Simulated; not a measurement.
# CaS (Oldhamite): given cell or relaxed cell?

How far does the choice of cell move the gap? The case is CaS (Oldhamite).

Calculated with an electronic-structure code; PBE, HSE06 and G0W0, plane waves, PAW.

The database entry behind the starting cell differs from later determinations by our own check (0.1 to 0.3 % short, probably kX units), so it need not match the best structure at ambient conditions.

### 1. Set-up

Symmetry: Fm-3m, No. 225, cubic system. The conventional cell has a = 5.686 Å, b = 5.686 Å, c = 5.686 Å, α = 90.00°, β = 90.00°, γ = 90.00°. Ca has 6 S at 2.84 Å nearest. Nearest to S lie 6 Ca at 2.84 Å. Farther neighbours and most contacts between anions are not listed.

Structure file:

```cif
data_structure
_symmetry_space_group_name_H-M 'P 1'
_symmetry_Int_Tables_number 1
_cell_length_a 4.0206
_cell_length_b 4.0206
_cell_length_c 4.0206
_cell_angle_alpha 60.000
_cell_angle_beta 60.000
_cell_angle_gamma 60.000
_cell_volume 45.96
loop_
_atom_site_label
_atom_site_type_symbol
_atom_site_fract_x
_atom_site_fract_y
_atom_site_fract_z
_atom_site_occupancy
Ca1 Ca 0.00000 0.00000 0.00000 1
S2 S 0.50000 0.50000 0.50000 1
```

The cell and positions come from the Crystallography Open Database and are kept as given unless a step says otherwise.

### 2. PBE bands at the given cell

The cheap functional maps the bands first; the places of the edges decide which points the dearer methods must see.

This step: DFT, PBE, plane waves, PAW; PAW set soft_1.

File input.yaml:

```yaml
crystal:
  lattice:
    - [0.0, 2.843, 2.843]
    - [2.843, 0.0, 2.843]
    - [2.843, 2.843, 0.0]
  atoms:
    - { symbol: Ca, position: [0.0, 0.0, 0.0] }
    - { symbol: S, position: [0.5, 0.5, 0.5] }
kpoints:
  mp_grid: { grid: [8, 8, 8] }
  band_path:
    path:
      - [[0.0, 0.0, 0.0], [0.5, 0.0, 0.5], [0.625, 0.25, 0.625]]
      - [[0.375, 0.375, 0.75], [0.0, 0.0, 0.0], [0.5, 0.5, 0.5], [0.5, 0.25, 0.75], [0.5, 0.0, 0.5]]
    npoints: 10
hamiltonian:
  xc: pbe
  pseudopotentials: { kind: paw, paw: { folder: soft_1 } }
scf:
  occupations: { method: fermi_dirac, width: 0.02 }
  n_extra_bands: 4
output:
  eigenvalues: true
```

The run is started by

```bash
$ dft run input.yaml --threads 24 --pin off --max-ram 82944MiB --backend cuda --events-out ev --progress --plain --runs-dir out --devices 1 --max-vram 78GiB
```

Numbers of over 12 decimals in the logs are rounded to 6 here.

Output:

```text
scf.n_extra_bands = 4 over 8 filled bands (N_el = 16.0): the run solves 12 bands
GPUs: using 1 of 1 available (devices: 1).
Engine: dft, aarch64-unknown-linux-gnu
Pseudopotentials: kind: paw
Pseudopotential: Ca, paw, valence charge 10, recommended cutoff 420 eV (normal), soft_1/Ca.paw
Pseudopotential: S, paw, valence charge 6, recommended cutoff 420 eV (normal), soft_1/S.paw
Functional definition: PBE
  parameter kappa = 0.804
  parameter beta = 0.066725
  exchange = pbe_x(kappa = kappa, mu = beta*pi^2/3)
  correlation = pbe_c(beta = beta)
device memory: the entry about to start is reckoned to put 0.7 GiB on a device that reports 180.2 GiB free (of which the cap on the GPU budget leaves the run 78.0 GiB)
GPU FFT provider: cuFFT
GPU libraries: cuBLAS 13.8.1, cuFFT 12.4.0, cuSOLVER 12.3.2
GPU matrix products: emulated (plane waves: as basis.precision tells), large ones in fixed point in workspaces of 1.00 GiB
Crystal: 2 atoms, lattice volume = 45.958 Å³
Basis set: ecut = 420 eV, 893 PW (Γ)
Bands: 12, of which v1, the nominal top of the filled ones, is band 8 counted from 1 (7 counted from 0)
Symmetry: 48 space group operations
Space group: Fm-3m (ITA 225), of the structure as read, at distance tolerance 3.6e-5 Å
k-points: 29 of 512
Non-local potential: Ca, projectors of the file, l = 0: 3, l = 1: 2, l = 2: 2
Non-local potential: S, projectors of the file, l = 0: 2, l = 1: 2, l = 2: 1
PAW form: soft (Blöchl's): semilocal exchange-correlation on the pseudo side does not see the compensation charge
PAW one-centre angular grid: Ca, 110 points (default); XC on 64 Gauss nodes
PAW one-centre angular grid: S, 110 points (default); XC on 64 Gauss nodes
Initial density: superposition of atomic densities (chi_scale 0.1, normalization cell, long waves kept (reshape's long-wave potential 0.00 eV rms))
Initial wavefunctions: pseudopotential atomic-orbital guess
GPU buffer pool allocated for 19683 grid points (all kernels)
GPU transforms: local potential and band sums: pruned to the plane-wave sphere, on 25×27×27
Functional: x = pbe(κ = 0.804, μ = 0.219515), c = pbe(β = 0.066725)
SCF iter   1: F=—  HF=-2723.533844 eV  |F-HF|=—  |Δ(HF+E_count)|=         —  Δρ=3.62e-2  dr2=8.07e-1  ethr=3.10e-3  ⟨swp⟩=7.3  Hψ=2710  notcnv=0
preconditioner: auto → none  [insulator: Δε(μ)=1.700 eV  Ē_g=8.359 eV  σ=0.020 eV  W_gap=1.00  n_scr=14 (ndim 8)  ℏωp=15.5 eV  f_vac=0.000  D(μ)=0.00/eV (n_scr^D=0)  ε∞_Penn≈4.4]
SCF iter   2: F=—  HF=-2723.263566 eV  |F-HF|=—  |Δ(HF+E_count)|=   2.70e-1  Δρ=1.34e-2  dr2=1.10e-1  ethr=3.10e-3  ⟨swp⟩=2.9  Hψ=1003  notcnv=0
SCF iter   3: F=—  HF=-2723.257132 eV  |F-HF|=—  |Δ(HF+E_count)|=   6.43e-3  Δρ=6.44e-3  dr2=1.42e-2  ethr=6.86e-4  ⟨swp⟩=2.2  Hψ=575  notcnv=0
SCF iter   4: F=—  HF=-2723.261834 eV  |F-HF|=—  |Δ(HF+E_count)|=   4.70e-3  Δρ=1.79e-3  dr2=1.15e-3  ethr=8.90e-5  ⟨swp⟩=2.3  Hψ=559  notcnv=0
SCF iter   5: F=—  HF=-2723.262606 eV  |F-HF|=—  |Δ(HF+E_count)|=   7.71e-4  Δρ=1.36e-4  dr2=7.11e-6  ethr=7.22e-6  ⟨swp⟩=2.2  Hψ=587  notcnv=0
SCF iter   6: F=—  HF=-2723.262623 eV  |F-HF|=—  |Δ(HF+E_count)|=   1.77e-5  Δρ=3.55e-5  dr2=8.54e-7  ethr=4.44e-8  ⟨swp⟩=2.0  Hψ=548  notcnv=0
SCF iter   7: F=-2723.262623 eV  HF=-2723.262623 eV  |F-HF|=1.38e-8  |Δ(HF+E_count)|=   3.17e-7  Δρ=4.85e-6  dr2=1.57e-8  ethr=6.25e-10  ⟨swp⟩=2.1  Hψ=1835  notcnv=0
SCF 1 converged in 7 iterations: F = -2723.262623 eV  dr2 = 1.57e-8
[...]
device memory: the entry about to start is reckoned to put 0.8 GiB on a device that reports 179.5 GiB free (of which the cap on the GPU budget leaves the run 78.0 GiB)
NSCF: frozen V_eff on 62 k-points, pencils in batches of 32, up to order 56
SCF converged after 7 iterations
Free energy (F): -2723.262623 eV
Harris-Foulkes:  -2723.262623 eV  (|F-HF|=1.38e-8)
Internal energy: -2723.262623 eV  (E = F + TS)
E sigma→0 (E₀):  -2723.262623 eV
Fermi energy:    7.208311 eV
--- Per-component energies (eV) ---
  E_band       = -133.575972
  E_kinetic    = 361.519573
  E_local      = -829.233233  (includes V_loc(G=0)·N_el)
  E_nonlocal   = 124.210220
  E_hartree    = 267.715233
  E_xc         = -218.552830
  E_vxc        = -243.759064  (∫ρ·V_xc dr)
  E_paw        = -1473.787490  (= ΣΔE_a)
  E_vpaw       = -81.742050  (= ΣTr[D̂ρ^β])
  E_aug_tail   = -0.000005  (compensation charges beyond the density's cutoff)
  E_ewald      = -955.134092
  E_smearing   = -0.000000  (= −TS)
  E_closure    = -0.000000  (closes the sum)
  Σ components = -2723.262623   (vs F -2723.262623, Δ=0.00e0)
--- Band table (eV; the first three rows and the last of 29) ---
  k-point 0: bands = [... 4 lower, -5.3026, 6.0332, 6.0332, 6.0332, 10.1955, 10.1955, 10.1955, 10.2166]
  k-point 1: bands = [... 4 lower, -5.1942, 5.3718, 5.8068, 5.8068, 10.1946, 10.4246, 10.4246, 10.9847]
  k-point 2: bands = [... 4 lower, -4.9190, 4.2043, 5.3615, 5.3615, 10.3215, 11.0058, 11.0058, 12.2170]
  k-point 28: bands = [... 4 lower, -4.5579, 4.2447, 4.2447, 4.4779, 10.8617, 10.8617, 12.0386, 12.4722]
```

Wall time 2.2 s (1 × NVIDIA GB200 (shared by 2 runs) with 24 threads of Arm Neoverse V2, shared host); peak memory 0.97 GiB.

Numbers from this step:

- filled bands: 8
- gap: 2.350 eV
- valence top at: Γ
- conduction bottom at: X
- least direct gap: 3.160 eV

The gap is indirect, with the least direct gap 0.81 eV higher.

### 3. The relaxed cell

Cell and ions were relaxed with PBE; that run is not shown. It left this cell:

Symmetry: Fm-3m, No. 225, cubic system. The conventional cell has a = 5.712 Å, b = 5.712 Å, c = 5.712 Å, α = 90.00°, β = 90.00°, γ = 90.00°. Nearest to Ca lie 6 S at 2.86 Å. Nearest to S lie 6 Ca at 2.86 Å. Farther neighbours and most contacts between anions are not listed.

### 4. PBE at the relaxed cell

The cell differs from the one that the last finished run ended in (a 4.021 → 4.039 Å, b 4.021 → 4.039 Å, c 4.021 → 4.039 Å).

input.yaml, as its differences from that of step 2:

```diff
@@ -2,5 +2,5 @@
   lattice:
-    - [0.0, 2.843, 2.843]
-    - [2.843, 0.0, 2.843]
-    - [2.843, 2.843, 0.0]
+    - [0.0, 2.8560468137, 2.8560468137]
+    - [2.8560468137, 0.0, 2.8560468137]
+    - [2.8560468137, 2.8560468137, 0.0]
   atoms:
```

Output:

```text
[...]
GPUs: using 1 of 1 available (devices: 1).
[...]
GPU FFT provider: cuFFT
GPU libraries: cuBLAS 13.8.1, cuFFT 12.4.0, cuSOLVER 12.3.2
[...]
Crystal: 2 atoms, lattice volume = 46.594 Å³
Basis set: ecut = 420 eV, 941 PW (Γ)
Bands: 12, of which v1, the nominal top of the filled ones, is band 8 counted from 1 (7 counted from 0)
Symmetry: 48 space group operations
[...]
Fermi energy:    7.081672 eV
[...]
--- Band table (eV; the first three rows and the last of 29) ---
  k-point 0: bands = [... 4 lower, -5.3996, 5.8913, 5.8913, 5.8913, 9.9887, 10.0551, 10.0551, 10.0551]
  k-point 1: bands = [... 4 lower, -5.2949, 5.2382, 5.6714, 5.6714, 10.0409, 10.2799, 10.2799, 10.7632]
  k-point 2: bands = [... 4 lower, -5.0292, 4.0879, 5.2369, 5.2369, 10.1664, 10.8502, 10.8502, 12.0326]
  k-point 28: bands = [... 4 lower, -4.6758, 4.1284, 4.1284, 4.3637, 10.7045, 10.7045, 11.8538, 12.2707]
[key lines of the parts left out:]
SCF converged after 7 iterations
Free energy (F): -2723.264141 eV
```

Run time: 1.7 s. Hardware: 1 × NVIDIA GB200 (shared by 2 runs) with 24 threads; peak memory 0.97 GiB.

Numbers from this step:

- gap: 2.381 eV
- valence top at: Γ
- conduction bottom at: X
- least direct gap: 3.181 eV

The gap is indirect, with the least direct gap 0.80 eV higher.

### 5. HSE06 at the relaxed cell

The screened hybrid is the usual rung above semilocal functionals: a quarter of exact exchange, cut off beyond a few ångström.

This step: DFT, HSE06, plane waves, PAW; PAW set soft_1.

input.yaml, the sections that differ from step 4:

```yaml
kpoints:
  mp_grid: { grid: [4, 4, 4] }
  band_path:
    path:
      - [0.0, 0.0, 0.0]
      - [0.5, 0.0, 0.5]
      - [0.625, 0.25, 0.625]
      - [0.375, 0.375, 0.75]
      - [0.5, 0.5, 0.5]
      - [0.5, 0.25, 0.75]
    npoints: 1
hamiltonian:
  xc: hse06
  pseudopotentials: { kind: paw, paw: { folder: soft_1 } }
scf:
  occupations: { method: fixed }
  n_extra_bands: 4
# crystal, output: as in step 4
```

Output:

```text
[...]
GPUs: using 1 of 1 available (devices: 1).
[...]
davidson cushion auto → on  (no smearing: the cushion is to keep the highest requested band from converging to the state above it; pin scf.eigensolver.cushion to override)
[...]
GPU FFT provider: cuFFT
GPU libraries: cuBLAS 13.8.1, cuFFT 12.4.0, cuSOLVER 12.3.2
[...]
Crystal: 2 atoms, lattice volume = 46.594 Å³
Basis set: ecut = 420 eV, 941 PW (Γ)
[...]
E sigma→0 (E₀):  -2724.793855 eV
Fermi energy:    5.266199 eV
[...]
--- Band table (eV; the first three rows and the last of 8) ---
  k-point 0: bands = [... 4 lower, -7.1957, 5.2662, 5.2662, 5.2662, 10.3925, 10.7437, 10.7437, 10.7437]
  k-point 1: bands = [... 4 lower, -6.7793, 3.3272, 4.5898, 4.5898, 10.7124, 11.6430, 11.6430, 12.7121]
  k-point 2: bands = [... 4 lower, -6.3087, 1.9243, 4.0705, 4.0705, 11.4262, 12.8832, 13.1208, 13.1208]
  k-point 7: bands = [... 4 lower, -6.3761, 3.3226, 3.3226, 3.6133, 11.3971, 11.3971, 12.5897, 13.3072]
[key lines of the parts left out:]
Free energy (F): -2724.793855 eV
```

Run time: 3.2 s. Hardware: 1 × NVIDIA GB200 (shared by 2 runs) with 24 threads; peak memory 1.1 GiB; 7.1 s of CPU time.

Numbers from this step:

```
gap                  : 3.431 eV
valence top at       : Γ
conduction bottom at : X
least direct gap     : 4.330 eV
```

The gap stands +1.05 eV against PBE.

### 6. G0W0 at the relaxed cell

Now the one-shot GW correction: screening in the RPA, then the self-energy of the levels asked for. This step takes PAW set soft_1 files.

This step: G0W0 on PBE, plane waves, PAW; PAW set soft_1.

File input.yaml:

```yaml
crystal:
  lattice:
    - [0.0, 2.8560468137, 2.8560468137]
    - [2.8560468137, 0.0, 2.8560468137]
    - [2.8560468137, 2.8560468137, 0.0]
  atoms:
    - { symbol: Ca, position: [0.0, 0.0, 0.0] }
    - { symbol: S, position: [0.5, 0.5, 0.5] }
kpoints:
  mp_grid: { grid: [6, 6, 6] }
hamiltonian:
  xc: pbe
  pseudopotentials: { kind: paw, paw: { folder: soft_1 } }
scf:
  occupations: { method: fixed }
gw:
  n_empty_bands: 139
  ecut_chi: 120
  qp_bands: [v2, c2]
  qp_kpoints: band_edges
  screening: { model: contour_deformation }
```

Output:

```text
GPUs: using 1 of 1 available (devices: 1).
[...]
GPU FFT provider: cuFFT
GPU libraries: cuBLAS 13.8.1, cuFFT 12.4.0, cuSOLVER 12.3.2
[...]
Crystal: 2 atoms, lattice volume = 46.594 Å³
Basis set: ecut = 420 eV, 941 PW (Γ)
Bands: 12, of which v1, the nominal top of the filled ones, is band 8 counted from 1 (7 counted from 0)
Symmetry: 48 space group operations
[...]
k-points: 16 of 216
[...]
1    10     10.4378    -6.8309    -4.9547   -13.1552  0.7816    11.8415    11.8074  root
[...]
15     7      4.5032   -17.0556     2.3864   -13.6359  0.7555     3.4502     3.4699  root
    15     8      4.5287   -17.2448     2.3856   -13.8567  0.7527     3.5075     3.5262  root
    15     9      9.5668    -6.6454    -4.3411   -11.9667  0.7911    10.5611    10.5470  root
    15    10     11.7584    -7.9471    -5.0296   -14.4386  0.7795    13.2594    13.2203  root
[key lines of the parts left out:]
SCF converged after 7 iterations
Free energy (F): -2723.263667 eV
Fermi energy:    5.891939 eV
```

Run time: 5.4 s. Hardware: 1 × NVIDIA GB200 (shared by 2 runs) with 24 threads; peak memory 1.1 GiB; 13 s of CPU time.

Numbers from this step:

* bands summed: 147
* RPA ε∞ on this mesh (eigenvalues): 4.671, 4.671, 4.671
* plane waves in the screening matrix: 137
* G0W0 gap on the mesh: 4.120 eV
* k of the valence top: 0, 0, 0
* k of the conduction bottom: 0, -0.5, -0.5
* starting gap on the mesh: 2.380 eV
* least direct G0W0 gap on the computed points: 5.012 eV

The gap on the mesh goes from 2.38 eV to 4.12 eV, a correction of +1.74 eV. Between the two edge states, bare exchange in place of the xc potential would open the gap by 7.68 eV, and correlation takes back 5.94 eV.

### 7. G0W0 at the given cell

input.yaml, the sections that differ from step 6:

```yaml
crystal:
  lattice:
    - [0.0, 2.843, 2.843]
    - [2.843, 0.0, 2.843]
    - [2.843, 2.843, 0.0]
  atoms:
    - { symbol: Ca, position: [0.0, 0.0, 0.0] }
    - { symbol: S, position: [0.5, 0.5, 0.5] }
gw:
  n_empty_bands: 137
  ecut_chi: 120
  qp_bands: [v2, c2]
  qp_kpoints: band_edges
  screening: { model: contour_deformation }
# kpoints, hamiltonian, scf: as in step 6
```

Output:

```text
GPUs: using 1 of 1 available (devices: 1).
[...]
GPU FFT provider: cuFFT
GPU libraries: cuBLAS 13.8.1, cuFFT 12.4.0, cuSOLVER 12.3.2
[...]
Crystal: 2 atoms, lattice volume = 45.958 Å³
Basis set: ecut = 420 eV, 893 PW (Γ)
Bands: 12, of which v1, the nominal top of the filled ones, is band 8 counted from 1 (7 counted from 0)
Symmetry: 48 space group operations
[...]
k-points: 16 of 216
[...]
1    10     10.5855    -6.8477    -4.9544   -13.1628  0.7824    11.9795    11.9462  root
[...]
15     7      4.6238   -17.0991     2.3913   -13.6784  0.7561     3.5750     3.5944  root
    15     8      4.6470   -17.2908     2.3937   -13.8980  0.7533     3.6295     3.6479  root
    15     9      9.7036    -6.6787    -4.3404   -11.9905  0.7917    10.6887    10.6750  root
    15    10     11.9419    -7.9904    -5.0409   -14.4947  0.7800    13.4440    13.4052  root
[key lines of the parts left out:]
SCF converged after 7 iterations
Free energy (F): -2723.262121 eV
Fermi energy:    6.033850 eV
```

It took 4 s on 1 × NVIDIA GB200 (shared by 2 runs) with 24 threads; peak memory 1.2 GiB.

This step gave:

```yaml
bands_summed: 145
rpa_eps_infinity_on_this_mesh_eigenvalues: 4.705, 4.705, 4.705
plane_waves_in_the_screening_matrix: 137
g0w0_gap_on_the_mesh: 4.077 eV
k_of_the_valence_top: 0, 0, 0
k_of_the_conduction_bottom: 0, -0.5, -0.5
starting_gap_on_the_mesh: 2.350 eV
least_direct_g0w0_gap_on_the_computed_points: 4.980 eV
```

The gap on the mesh goes from 2.35 eV to 4.08 eV, a correction of +1.73 eV. Between the two edge states, bare exchange in place of the xc potential would open the gap by 7.67 eV, and correlation takes back 5.94 eV.

### 8. Together

G0W0 rows are gaps on the mesh, lowered by the amount that the mesh misses the start's edges, a rough step that assumes the same correction there.

| level | given cell (eV) | relaxed cell (eV) | change (eV) |
| --- | --- | --- | --- |
| PBE | 2.35 | 2.38 | +0.03 |
| HSE06 | - | 3.43 | - |
| G0W0@PBE | 4.08 | 4.12 | +0.04 |

### 9. Results

* volume change: +1.4 %
* PBE, given cell: 2.35 eV
* PBE, relaxed cell: 2.38 eV
* HSE06, relaxed cell: 3.43 eV
* G0W0@PBE, relaxed cell: 4.12 eV
* G0W0@PBE, given cell: 4.08 eV
* known limits: not at the basis limit

**Reading.** Relaxation changes the volume by +1.4 % and the gap by +0.03 eV (PBE) and +0.04 eV (G0W0@PBE). Bands and cutoff are finite, so the gap is not at the basis limit. The miss can reach some tenths of an eV and take either sign; the mesh is an error of its own.

[Paths, hosts, dates, memory and timing lines, banners, echoed tables and standing remarks are left out of the program output.]

[Logs are printed without paths, hosts, clocks, repeated set-up lines and the standing remarks that a program may print on its own settings, such as how far it seeks lower states.]

[Runs of the session that timed out or met a known fault of the program may be left out.]

[Cells called generated may have been cut or substituted from an entry of the Crystallography Open Database or the Materials Project.]

[Hosts, paths, dates, database ids (printed as entryN), source tags and the programs' standing remarks are cut or masked in the printed files.]
